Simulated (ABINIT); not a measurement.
**Diamond (Fd-3m, 2 atoms a cell): a self-consistent loop beyond G0W0, cycle by cycle**

Wanted: G0W0 and self-consistent gaps of Diamond (Fd-3m, 2 atoms a cell), with the cost of the cycles.

Calculated with ABINIT 10.8.3; LDA and many-body steps on it, plane waves.

**The experiments to reproduce.**

- Gap 5.47 eV: experimental band gap used as input; bulk crystal (quoted in “Enhanced Electron Emission Performance and Air‐Surface Stability in ScO‐Terminated Diamond for Thermionic Energy Converters”, 2024, pmc:11600692).

- Gap 5.5 eV: band gap, experimental literature value; bulk crystal (quoted in “Fermi level pinning by defects can explain the large reported carbon 1s binding energy variations in diamond”, 2019, arxiv:1902.02958).

Most raw output is cut from this account.

### Step 1. Starting point

Symmetry: Fd-3m, No. 227, cubic system. Conventional cell: a = 3.567 Å, b = 3.567 Å, c = 3.567 Å, α = 90.00°, β = 90.00°, γ = 90.00°. Nearest to C lie 4 C at 1.54 Å.

The cell and positions come from the Crystallography Open Database and are kept as given unless a step says otherwise.

### Step 2. Empty states on the mesh, 6×6×6 mesh, 30 bands

This step: ABINIT 10.8.3; DFT, LDA, plane waves, norm-conserving pseudopotentials.

The sums over transitions need many empty states on a uniform mesh; this step solves for them.

Input file run.abi:

```
acell 3*1.0 Angstrom
rprim 
  -0.000000000000 1.783370000000 1.783370000000
  1.783370000000 -0.000000000000 1.783370000000
  1.783370000000 1.783370000000 0.000000000000
ntypat 1
znucl 6
natom 2
typat 1 1
xred 
  -0.000000000000 0.000000000000 0.000000000000
  0.250000000000 0.250000000000 0.250000000000
pp_dirpath "pseudos"
pseudos "C.upf"
ecut 37
ngkpt 6 6 6
nshiftk 1
shiftk 0 0 0
kptopt 1
chksymbreak 0
irdden 1
istwfk *1
nband 30
prtvol 0
optdriver 6
gwr_task "HDIAGO"
paral_kgb 0
occopt 1
indata_prefix "in"
outdata_prefix "out"
tmpdata_prefix "tmp"
```

Started as:

```console
$ OMP_NUM_THREADS=1 mpirun -n 4 abinit run.abi > log
```

The job ended after 6.5 s (4 MPI ranks of Arm Neoverse N1, shared host; peak memory 0.39 GiB; 26 s of CPU time).

This step gave:

* gap: 4.162 eV
* k of the valence top: 0, 0, 0
* k of the conduction bottom: 0.3333, 0.3333, 0
* least direct gap: 5.561 eV
* k points computed: 16
* lowest point of the top converged band, above the valence top: 53.2144 eV

On this mesh the gap is 4.162 eV.

The density comes from a self-consistent run that is not shown.

### Step 3. Screening, 6×6×6 mesh, 22 bands, screening to 108.8 eV

The RPA dielectric matrix is built and inverted for each q.

This step: RPA screening on LDA, plane waves, norm-conserving pseudopotentials.

run.abi: that of step 2 with these lines changed.

```diff
@@ -20,10 +20,11 @@
 chksymbreak 0
-irdden 1
 istwfk *1
-nband 30
-prtvol 0
-optdriver 6
-gwr_task "HDIAGO"
-paral_kgb 0
 occopt 1
+irdwfk 1
+optdriver 3
+nband 22
+ecuteps 4
+inclvkb 2
+awtr 1
+symchi 1
 indata_prefix "in"
```

Elapsed: 5.8 s, on 4 MPI ranks; peak memory 0.35 GiB; 23 s of CPU time.

This step gave:

* ε∞ with local fields, on this mesh, along the program's q direction: 5.971
* the same without local fields: 6.219
* plasma frequency: 31.18 eV
* plane waves in the screening matrix: 27

Local fields lower ε∞ by 4 %. On a Γ-centred mesh this coarse the value itself is usually too large, while a short band sum pulls it down.

### Step 4. G0W0

The self-energy is evaluated for the states that the input lists, and the levels follow from it, in one-shot runs by the linearised quasiparticle equation.

This step: G0W0 on LDA, plane waves, norm-conserving pseudopotentials.

run.abi: that of step 3 with these lines changed.

```diff
@@ -23,8 +23,17 @@
 irdwfk 1
-optdriver 3
+optdriver 4
 nband 22
+gwcalctyp 0
+ecutsigx 37
+symsigma 1
+nkptgw 2
+kptgw 
+  0.0000000000 0.0000000000 0.0000000000
+  0.3333333333 0.3333333333 0.0000000000
+bdgw 
+  2 7
+  3 6
 ecuteps 4
-inclvkb 2
-awtr 1
-symchi 1
+irdscr 1
+ppmodel 1
 indata_prefix "in"
```

Elapsed: 2.4 s, on 4 MPI ranks; peak memory 0.12 GiB; 9.3 s of CPU time.

Numbers from this step:

```
G0W0 gap on the points computed              : 5.399 eV
starting gap on the mesh                     : 4.162 eV
k of the valence top                         : 0, 0, 0
k of the conduction bottom                   : 0.3333, 0.3333, 0
Z at the valence top                         : 0.835
Z at the conduction bottom                   : 0.845
least direct G0W0 gap on the computed points : 7.214 eV
```

The gap on the mesh goes from 4.16 eV to 5.40 eV, a correction of +1.24 eV.

### Step 5. Self-consistent COHSEX, cycle 1

This step: self-consistent COHSEX on LDA, plane waves, norm-conserving pseudopotentials.

run.abi: that of step 4 with these lines changed.

```diff
@@ -25,15 +25,42 @@
 nband 22
-gwcalctyp 0
+gwcalctyp 27
 ecutsigx 37
-symsigma 1
-nkptgw 2
+symsigma 0
+nkptgw 16
 kptgw 
   0.0000000000 0.0000000000 0.0000000000
+  0.1666666667 0.0000000000 0.0000000000
+  0.3333333333 0.0000000000 0.0000000000
+  0.5000000000 0.0000000000 0.0000000000
+  0.1666666667 0.1666666667 0.0000000000
+  0.3333333333 0.1666666667 0.0000000000
+  0.5000000000 0.1666666667 0.0000000000
+  -0.3333333333 0.1666666667 0.0000000000
+  -0.1666666667 0.1666666667 0.0000000000
   0.3333333333 0.3333333333 0.0000000000
+  0.5000000000 0.3333333333 0.0000000000
+  -0.3333333333 0.3333333333 0.0000000000
+  0.5000000000 0.5000000000 0.0000000000
+  0.5000000000 0.3333333333 0.1666666667
+  -0.3333333333 0.3333333333 0.1666666667
+  -0.3333333333 0.5000000000 0.1666666667
 bdgw 
-  2 7
-  3 6
+  1 14
+  1 14
+  1 14
+  1 14
+  1 14
+  1 14
+  1 14
+  1 14
+  1 14
+  1 14
+  1 14
+  1 14
+  1 14
+  1 14
+  1 14
+  1 14
 ecuteps 4
 irdscr 1
-ppmodel 1
 indata_prefix "in"
```

It took 52 s on 4 MPI ranks; peak memory 0.84 GiB; 3.4 min of CPU time.

This step gave:

| Quantity | Value |
| --- | --- |
| quasiparticle gap on the mesh | 5.903 eV |
| gap of the density functional on the mesh | 4.162 eV |
| k of the valence top | 0, 0, 0 |
| k of the conduction bottom | 0.3333, 0.3333, 0 |
| Z at the valence top | 1 |
| Z at the conduction bottom | 1 |
| least direct quasiparticle gap on the computed points | 7.637 eV |

Against G0W0 in ABINIT (6×6×6 mesh, 22 bands, screening to 108.8 eV, Godby-Needs plasmon pole), the gap moves by +0.504 eV.

### Step 6. Screening, 6×6×6 mesh, 22 bands, screening to 108.8 eV

This step: RPA screening on LDA, plane waves, norm-conserving pseudopotentials.

Input file run.abi:

```
acell 3*1.0 Angstrom
rprim 
  -0.000000000000 1.783370000000 1.783370000000
  1.783370000000 -0.000000000000 1.783370000000
  1.783370000000 1.783370000000 0.000000000000
ntypat 1
znucl 6
natom 2
typat 1 1
xred 
  -0.000000000000 0.000000000000 0.000000000000
  0.250000000000 0.250000000000 0.250000000000
pp_dirpath "pseudos"
pseudos "C.upf"
ecut 37
ngkpt 6 6 6
nshiftk 1
shiftk 0 0 0
kptopt 1
chksymbreak 0
istwfk *1
occopt 1
irdwfk 1
optdriver 3
nband 22
ecuteps 4
inclvkb 2
awtr 1
symchi 1
gwcalctyp 27
nfreqre 1
nfreqim 0
mbpt_sciss 2.452 eV
nqptdm 1
qptdm 
  0 0 0
indata_prefix "in"
outdata_prefix "out"
tmpdata_prefix "tmp"
```

Run time: 1.9 s. Hardware: 4 MPI ranks; peak memory 0.09 GiB; 7.4 s of CPU time.

Numbers from this step:

| Property | Result |
| --- | --- |
| ε∞ with local fields, on this mesh, along the program's q direction | 5.069 |
| the same without local fields | 5.249 |
| plasma frequency | 31.18 eV |
| plane waves in the screening matrix | 27 |

This screening uses the functional's bands under a rigid shift, the mean opening of the cycle before.

### Step 7. Screening, 6×6×6 mesh, 22 bands, screening to 108.8 eV

This step: RPA screening on LDA from quasiparticle energies and orbitals, plane waves, norm-conserving pseudopotentials.

run.abi: that of step 6 with these lines changed.

```diff
@@ -32,6 +32,20 @@
 nfreqim 0
-mbpt_sciss 2.452 eV
-nqptdm 1
+irdqps 1
+nqptdm 15
 qptdm 
-  0 0 0
+  0.1666666667 0.0000000000 0.0000000000
+  0.3333333333 0.0000000000 0.0000000000
+  0.5000000000 0.0000000000 0.0000000000
+  0.1666666667 0.1666666667 0.0000000000
+  0.3333333333 0.1666666667 0.0000000000
+  0.5000000000 0.1666666667 0.0000000000
+  -0.3333333333 0.1666666667 0.0000000000
+  -0.1666666667 0.1666666667 0.0000000000
+  0.3333333333 0.3333333333 0.0000000000
+  0.5000000000 0.3333333333 0.0000000000
+  -0.3333333333 0.3333333333 0.0000000000
+  0.5000000000 0.5000000000 0.0000000000
+  0.5000000000 0.3333333333 0.1666666667
+  -0.3333333333 0.3333333333 0.1666666667
+  -0.3333333333 0.5000000000 0.1666666667
 indata_prefix "in"
```

Input file mrgscr.stdin:

```
2
merged
q0_SCR
out_SCR
1
```

Started as:

```console
$ OMP_NUM_THREADS=1 mpirun -n 4 abinit run.abi > log; mrgscr < mrgscr.stdin
```

The job ended after 5.7 s (4 MPI ranks; peak memory 0.34 GiB; 22 s of CPU time).

This step gave:

```
plasma frequency                    : 31.18 eV
plane waves in the screening matrix : 27
```

This screening reads the quasiparticle levels of the cycle before.

### Step 8. Self-consistent COHSEX, cycle 2

The corrected levels of the last cycle go back in.

This step: self-consistent COHSEX on LDA, plane waves, norm-conserving pseudopotentials.

run.abi: that of step 7 with these lines changed.

```diff
@@ -23,14 +23,10 @@
 irdwfk 1
-optdriver 3
+optdriver 4
 nband 22
-ecuteps 4
-inclvkb 2
-awtr 1
-symchi 1
 gwcalctyp 27
-nfreqre 1
-nfreqim 0
-irdqps 1
-nqptdm 15
-qptdm 
+ecutsigx 37
+symsigma 0
+nkptgw 16
+kptgw 
+  0.0000000000 0.0000000000 0.0000000000
   0.1666666667 0.0000000000 0.0000000000
@@ -50,2 +46,22 @@
   -0.3333333333 0.5000000000 0.1666666667
+bdgw 
+  1 14
+  1 14
+  1 14
+  1 14
+  1 14
+  1 14
+  1 14
+  1 14
+  1 14
+  1 14
+  1 14
+  1 14
+  1 14
+  1 14
+  1 14
+  1 14
+ecuteps 4
+irdscr 1
+irdqps 1
 indata_prefix "in"
```

Started as:

```console
$ OMP_NUM_THREADS=1 mpirun -n 4 abinit run.abi > log
```

Elapsed: 51 s, on 4 MPI ranks; peak memory 0.87 GiB; 3.4 min of CPU time.

This step gave:

```
quasiparticle gap on the mesh                         : 6.211 eV
gap of the density functional on the mesh             : 4.162 eV
k of the valence top                                  : 0, 0, 0
k of the conduction bottom                            : 0.3333, 0.3333, 0
least direct quasiparticle gap on the computed points : 7.982 eV
```

Against the cycle before, the gap moves by +0.308 eV.

### Step 9. Screening, 6×6×6 mesh, 22 bands, screening to 108.8 eV

This step: RPA screening on LDA, plane waves, norm-conserving pseudopotentials.

Input file run.abi:

```
acell 3*1.0 Angstrom
rprim 
  -0.000000000000 1.783370000000 1.783370000000
  1.783370000000 -0.000000000000 1.783370000000
  1.783370000000 1.783370000000 0.000000000000
ntypat 1
znucl 6
natom 2
typat 1 1
xred 
  -0.000000000000 0.000000000000 0.000000000000
  0.250000000000 0.250000000000 0.250000000000
pp_dirpath "pseudos"
pseudos "C.upf"
ecut 37
ngkpt 6 6 6
nshiftk 1
shiftk 0 0 0
kptopt 1
chksymbreak 0
istwfk *1
occopt 1
irdwfk 1
optdriver 3
nband 22
ecuteps 4
inclvkb 2
awtr 1
symchi 1
gwcalctyp 27
nfreqre 1
nfreqim 0
mbpt_sciss 2.833 eV
nqptdm 1
qptdm 
  0 0 0
indata_prefix "in"
outdata_prefix "out"
tmpdata_prefix "tmp"
```

Elapsed: 1.9 s, on 4 MPI ranks; peak memory 0.09 GiB; 7.4 s of CPU time.

Numbers from this step:

- ε∞ with local fields, on this mesh, along the program's q direction: 4.959
- the same without local fields: 5.131
- plasma frequency: 31.18 eV
- plane waves in the screening matrix: 27

This screening uses the functional's bands under a rigid shift, the mean opening of the cycle before.

### Step 10. Screening, 6×6×6 mesh, 22 bands, screening to 108.8 eV

This step: RPA screening on LDA from quasiparticle energies and orbitals, plane waves, norm-conserving pseudopotentials.

run.abi: that of step 9 with these lines changed.

```diff
@@ -32,6 +32,20 @@
 nfreqim 0
-mbpt_sciss 2.833 eV
-nqptdm 1
+irdqps 1
+nqptdm 15
 qptdm 
-  0 0 0
+  0.1666666667 0.0000000000 0.0000000000
+  0.3333333333 0.0000000000 0.0000000000
+  0.5000000000 0.0000000000 0.0000000000
+  0.1666666667 0.1666666667 0.0000000000
+  0.3333333333 0.1666666667 0.0000000000
+  0.5000000000 0.1666666667 0.0000000000
+  -0.3333333333 0.1666666667 0.0000000000
+  -0.1666666667 0.1666666667 0.0000000000
+  0.3333333333 0.3333333333 0.0000000000
+  0.5000000000 0.3333333333 0.0000000000
+  -0.3333333333 0.3333333333 0.0000000000
+  0.5000000000 0.5000000000 0.0000000000
+  0.5000000000 0.3333333333 0.1666666667
+  -0.3333333333 0.3333333333 0.1666666667
+  -0.3333333333 0.5000000000 0.1666666667
 indata_prefix "in"
```

mrgscr.stdin is that of step 7.

Started as:

```console
$ OMP_NUM_THREADS=1 mpirun -n 4 abinit run.abi > log; mrgscr < mrgscr.stdin
```

Elapsed: 5.6 s, on 4 MPI ranks; peak memory 0.34 GiB.

This step gave:

```
plasma frequency                    : 31.18 eV
plane waves in the screening matrix : 27
```

This screening reads the quasiparticle levels of the cycle before.

### Step 11. Self-consistent COHSEX, cycle 3

This step: self-consistent COHSEX on LDA, plane waves, norm-conserving pseudopotentials.

run.abi: that of step 10 with these lines changed.

```diff
@@ -23,14 +23,10 @@
 irdwfk 1
-optdriver 3
+optdriver 4
 nband 22
-ecuteps 4
-inclvkb 2
-awtr 1
-symchi 1
 gwcalctyp 27
-nfreqre 1
-nfreqim 0
-irdqps 1
-nqptdm 15
-qptdm 
+ecutsigx 37
+symsigma 0
+nkptgw 16
+kptgw 
+  0.0000000000 0.0000000000 0.0000000000
   0.1666666667 0.0000000000 0.0000000000
@@ -50,2 +46,22 @@
   -0.3333333333 0.5000000000 0.1666666667
+bdgw 
+  1 14
+  1 14
+  1 14
+  1 14
+  1 14
+  1 14
+  1 14
+  1 14
+  1 14
+  1 14
+  1 14
+  1 14
+  1 14
+  1 14
+  1 14
+  1 14
+ecuteps 4
+irdscr 1
+irdqps 1
 indata_prefix "in"
```

Started as:

```console
$ OMP_NUM_THREADS=1 mpirun -n 4 abinit run.abi > log
```

Run time: 51 s. Hardware: 4 MPI ranks; peak memory 0.87 GiB; 3.4 min of CPU time.

Numbers from this step:

```
quasiparticle gap on the mesh                         : 6.258 eV
gap of the density functional on the mesh             : 4.162 eV
k of the valence top                                  : 0, 0, 0
k of the conduction bottom                            : 0.3333, 0.3333, 0
least direct quasiparticle gap on the computed points : 8.037 eV
```

Against the cycle before, the gap moves by +0.047 eV.

### Step 12. Screening, 6×6×6 mesh, 22 bands, screening to 108.8 eV

This step: RPA screening on LDA, plane waves, norm-conserving pseudopotentials.

Input file run.abi:

```
acell 3*1.0 Angstrom
rprim 
  -0.000000000000 1.783370000000 1.783370000000
  1.783370000000 -0.000000000000 1.783370000000
  1.783370000000 1.783370000000 0.000000000000
ntypat 1
znucl 6
natom 2
typat 1 1
xred 
  -0.000000000000 0.000000000000 0.000000000000
  0.250000000000 0.250000000000 0.250000000000
pp_dirpath "pseudos"
pseudos "C.upf"
ecut 37
ngkpt 6 6 6
nshiftk 1
shiftk 0 0 0
kptopt 1
chksymbreak 0
istwfk *1
occopt 1
irdwfk 1
optdriver 3
nband 22
ecuteps 4
inclvkb 2
awtr 1
symchi 1
gwcalctyp 27
nfreqre 1
nfreqim 0
mbpt_sciss 2.890 eV
nqptdm 1
qptdm 
  0 0 0
indata_prefix "in"
outdata_prefix "out"
tmpdata_prefix "tmp"
```

It took 1.9 s on 4 MPI ranks; peak memory 0.09 GiB.

Numbers from this step:

```
ε∞ with local fields, on this mesh, along the program's q direction : 4.944
the same without local fields                                       : 5.115
plasma frequency                                                    : 31.18 eV
plane waves in the screening matrix                                 : 27
```

This screening uses the functional's bands under a rigid shift, the mean opening of the cycle before.

### Step 13. Screening, 6×6×6 mesh, 22 bands, screening to 108.8 eV

This step: RPA screening on LDA from quasiparticle energies and orbitals, plane waves, norm-conserving pseudopotentials.

run.abi: that of step 12 with these lines changed.

```diff
@@ -32,6 +32,20 @@
 nfreqim 0
-mbpt_sciss 2.890 eV
-nqptdm 1
+irdqps 1
+nqptdm 15
 qptdm 
-  0 0 0
+  0.1666666667 0.0000000000 0.0000000000
+  0.3333333333 0.0000000000 0.0000000000
+  0.5000000000 0.0000000000 0.0000000000
+  0.1666666667 0.1666666667 0.0000000000
+  0.3333333333 0.1666666667 0.0000000000
+  0.5000000000 0.1666666667 0.0000000000
+  -0.3333333333 0.1666666667 0.0000000000
+  -0.1666666667 0.1666666667 0.0000000000
+  0.3333333333 0.3333333333 0.0000000000
+  0.5000000000 0.3333333333 0.0000000000
+  -0.3333333333 0.3333333333 0.0000000000
+  0.5000000000 0.5000000000 0.0000000000
+  0.5000000000 0.3333333333 0.1666666667
+  -0.3333333333 0.3333333333 0.1666666667
+  -0.3333333333 0.5000000000 0.1666666667
 indata_prefix "in"
```

mrgscr.stdin is that of step 10.

Started as:

```console
$ OMP_NUM_THREADS=1 mpirun -n 4 abinit run.abi > log; mrgscr < mrgscr.stdin
```

Run time: 5.6 s. Hardware: 4 MPI ranks; peak memory 0.34 GiB.

This step gave:

```
plasma frequency                    : 31.18 eV
plane waves in the screening matrix : 27
```

This screening reads the quasiparticle levels of the cycle before.

### Step 14. Self-consistent COHSEX, cycle 4

This step: self-consistent COHSEX on LDA, plane waves, norm-conserving pseudopotentials.

run.abi: that of step 13 with these lines changed.

```diff
@@ -23,14 +23,10 @@
 irdwfk 1
-optdriver 3
+optdriver 4
 nband 22
-ecuteps 4
-inclvkb 2
-awtr 1
-symchi 1
 gwcalctyp 27
-nfreqre 1
-nfreqim 0
-irdqps 1
-nqptdm 15
-qptdm 
+ecutsigx 37
+symsigma 0
+nkptgw 16
+kptgw 
+  0.0000000000 0.0000000000 0.0000000000
   0.1666666667 0.0000000000 0.0000000000
@@ -50,2 +46,22 @@
   -0.3333333333 0.5000000000 0.1666666667
+bdgw 
+  1 14
+  1 14
+  1 14
+  1 14
+  1 14
+  1 14
+  1 14
+  1 14
+  1 14
+  1 14
+  1 14
+  1 14
+  1 14
+  1 14
+  1 14
+  1 14
+ecuteps 4
+irdscr 1
+irdqps 1
 indata_prefix "in"
```

Started as:

```console
$ OMP_NUM_THREADS=1 mpirun -n 4 abinit run.abi > log
```

Elapsed: 51 s, on 4 MPI ranks; peak memory 0.87 GiB.

Numbers from this step:

* quasiparticle gap on the mesh: 6.265 eV
* gap of the density functional on the mesh: 4.162 eV
* k of the valence top: 0, 0, 0
* k of the conduction bottom: 0.3333, 0.3333, 0
* least direct quasiparticle gap on the computed points: 8.045 eV

Against the cycle before, the gap moves by +0.007 eV.

### Step 15. The runs together

Times are wall times on 4 MPI ranks of Arm Neoverse N1, shared host, good to a factor of about two. A run's time includes the screening step that it read.

| run | mesh | bands | screening cutoff (eV) | DFT gap (eV) | gap on the mesh (eV) | direct (eV) | ε∞ used | time |
| --- | --- | --- | --- | --- | --- | --- | --- | --- |
| G0W0 | 6×6×6 | 22 | 108.8 | 4.162 | 5.399 | 7.214 | 5.97 | 8.2 s |
| self-consistent COHSEX, cycle 1 | 6×6×6 | 22 | 108.8 | 4.162 | 5.903 | 7.637 | 5.97 | 57 s |
| self-consistent COHSEX, cycle 2 | 6×6×6 | 22 | 108.8 | 4.162 | 6.211 | 7.982 | 5.07 | 59 s |
| self-consistent COHSEX, cycle 3 | 6×6×6 | 22 | 108.8 | 4.162 | 6.258 | 8.037 | 4.96 | 58 s |
| self-consistent COHSEX, cycle 4 | 6×6×6 | 22 | 108.8 | 4.162 | 6.265 | 8.045 | 4.94 | 59 s |

### Step 16. Results

```
G0W0                            : 5.399 eV
self-consistent COHSEX, cycle 1 : 5.903 eV
self-consistent COHSEX, cycle 2 : 6.211 eV
self-consistent COHSEX, cycle 3 : 6.258 eV
self-consistent COHSEX, cycle 4 : 6.265 eV
known limits                    : not at the basis limit; coarse k mesh
```

**Reading.** Only the bands that the input lists are updated; the others, empty or deep, keep the functional's energies or take a rigid shift. Self-consistent COHSEX ends at 6.27 eV, +0.87 eV from G0W0, after 4 cycles that took 3.8 min beside the first screening; the last moved the gap by 0.007 eV. Against experiment, by self-consistent COHSEX, cycle 4: the gap of 6.27 eV lies +0.80 eV from the measured 5.47 eV (kind not stated, quoted 2024); the gap of 6.27 eV lies +0.77 eV from the measured 5.5 eV (kind not stated, quoted 2019). These are gaps on the mesh, at modest bands and cutoff. The calculation has static nuclei and no excitons; a measured gap holds zero-point and thermal motion, which mostly lowers it. Bands and cutoff are finite, so the gap is not at the basis limit. The miss can reach some tenths of an eV and take either sign; the mesh is an error of its own. The 6×6×6 mesh is coarse for this cell, which bears on the long-range parts of exchange and screening. In the updated screening the q = 0 part is built from Kohn-Sham bands under a rigid shift, the other q from the quasiparticle levels.

[Paths, hosts, dates, memory and timing lines, banners, echoed tables and standing remarks are left out of the program output.]

[Logs are printed without paths, hosts, clocks, repeated set-up lines and the standing remarks that a program may print on its own settings, such as how far it seeks lower states.]

[Runs of the session that timed out or met a known fault of the program may be left out.]

[Hosts, paths, dates, database ids (printed as entryN), source tags and the programs' standing remarks are cut or masked in the printed files.]

[G0W0 gaps are taken among the corrected bands and points alone; a level outside them can change the order at an edge.]

[Where the unnamed code stands beside ABINIT at settings called matched, ABINIT's density can come from a denser mesh and the files from another edition; pairs whose starting gaps differed by over 0.03 eV were left out, so agreement reads better than it is.]
